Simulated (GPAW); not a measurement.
**BaO (Fm-3m): how ε∞ follows the gap**

The empty bands of BaO (Fm-3m) are shifted up rigidly by Δ, and ε∞ is computed for each shift.

Cell: a, b, c = 3.889, 3.889, 3.889 Å (primitive vectors), 2 atoms.

Method: GPAW 26.7.0, PBE, RPA, k-mesh 11×11×11, local fields up to 50 eV, Lorentzian half width 0.15 eV.

Launch of the response step: `OMP_NUM_THREADS=1 python df.py`. The series took 2.4 min in all, its band step included, on 1 thread of Arm Neoverse V1, with other jobs on the host.

```tsv
Δ (eV)	ε∞
0.00	?
0.40	3.932
0.80	3.792
1.20	3.669
1.60	3.558
2.00	3.458
```

With one effective transition at E₀ and fixed dipole strength, ε∞ − 1 = A/(E₀ + Δ), so 1/(ε∞ − 1) is linear in Δ.

Working, on the rows shown:

| x = Δ (eV) | y = 1/(ε∞ − 1) |
| --- | --- |
| 0.4 | 0.341064 |
| 0.8 | 0.358166 |
| 1.2 | 0.374672 |
| 1.6 | 0.39093 |
| 2 | 0.406835 |

Means: x̄ = 1.2, ȳ = 0.37433. Σ(x − x̄)(y − ȳ) = 0.06572, Σ(x − x̄)² = 1.6. Slope = 0.06572 / 1.6 = 0.04108; intercept = ȳ − slope · x̄ = 0.32504. Turned back into ε∞, the line misses the rows shown by at most 0.0035.

Q: What does the fit predict for the withheld row, and how well does it do?

A: At x = 0 the line gives y = 0.32504, that is 4.077. The run gave 4.091, so the extrapolation is off by 0.014, 2 % of the range in the table.

Refitted with all rows, the slope is 0.04162 and the intercept 0.32424. These give E₀ = intercept/slope = 7.8 eV, far above the least direct gap of 2.07 eV: most of the screening comes from transitions well over the edge. Over the first step ε∞ falls by 10 % per eV. The cell comes from an older database entry, whose edges can be off by a per cent or so. Excitons are left out; PBE gaps are as a rule too small. The values come from a sum over the points of one k-mesh and carry its error, which grows as the direct gap shrinks. This version of GPAW has incomplete matrix elements in the optical limit, which can lower ε − 1 by up to a tenth where first-row anions or d states rule. Spin-orbit coupling is left out.

[Logs are printed without paths, hosts, clocks, repeated set-up lines and the standing remarks that a program may print on its own settings, such as how far it seeks lower states.]
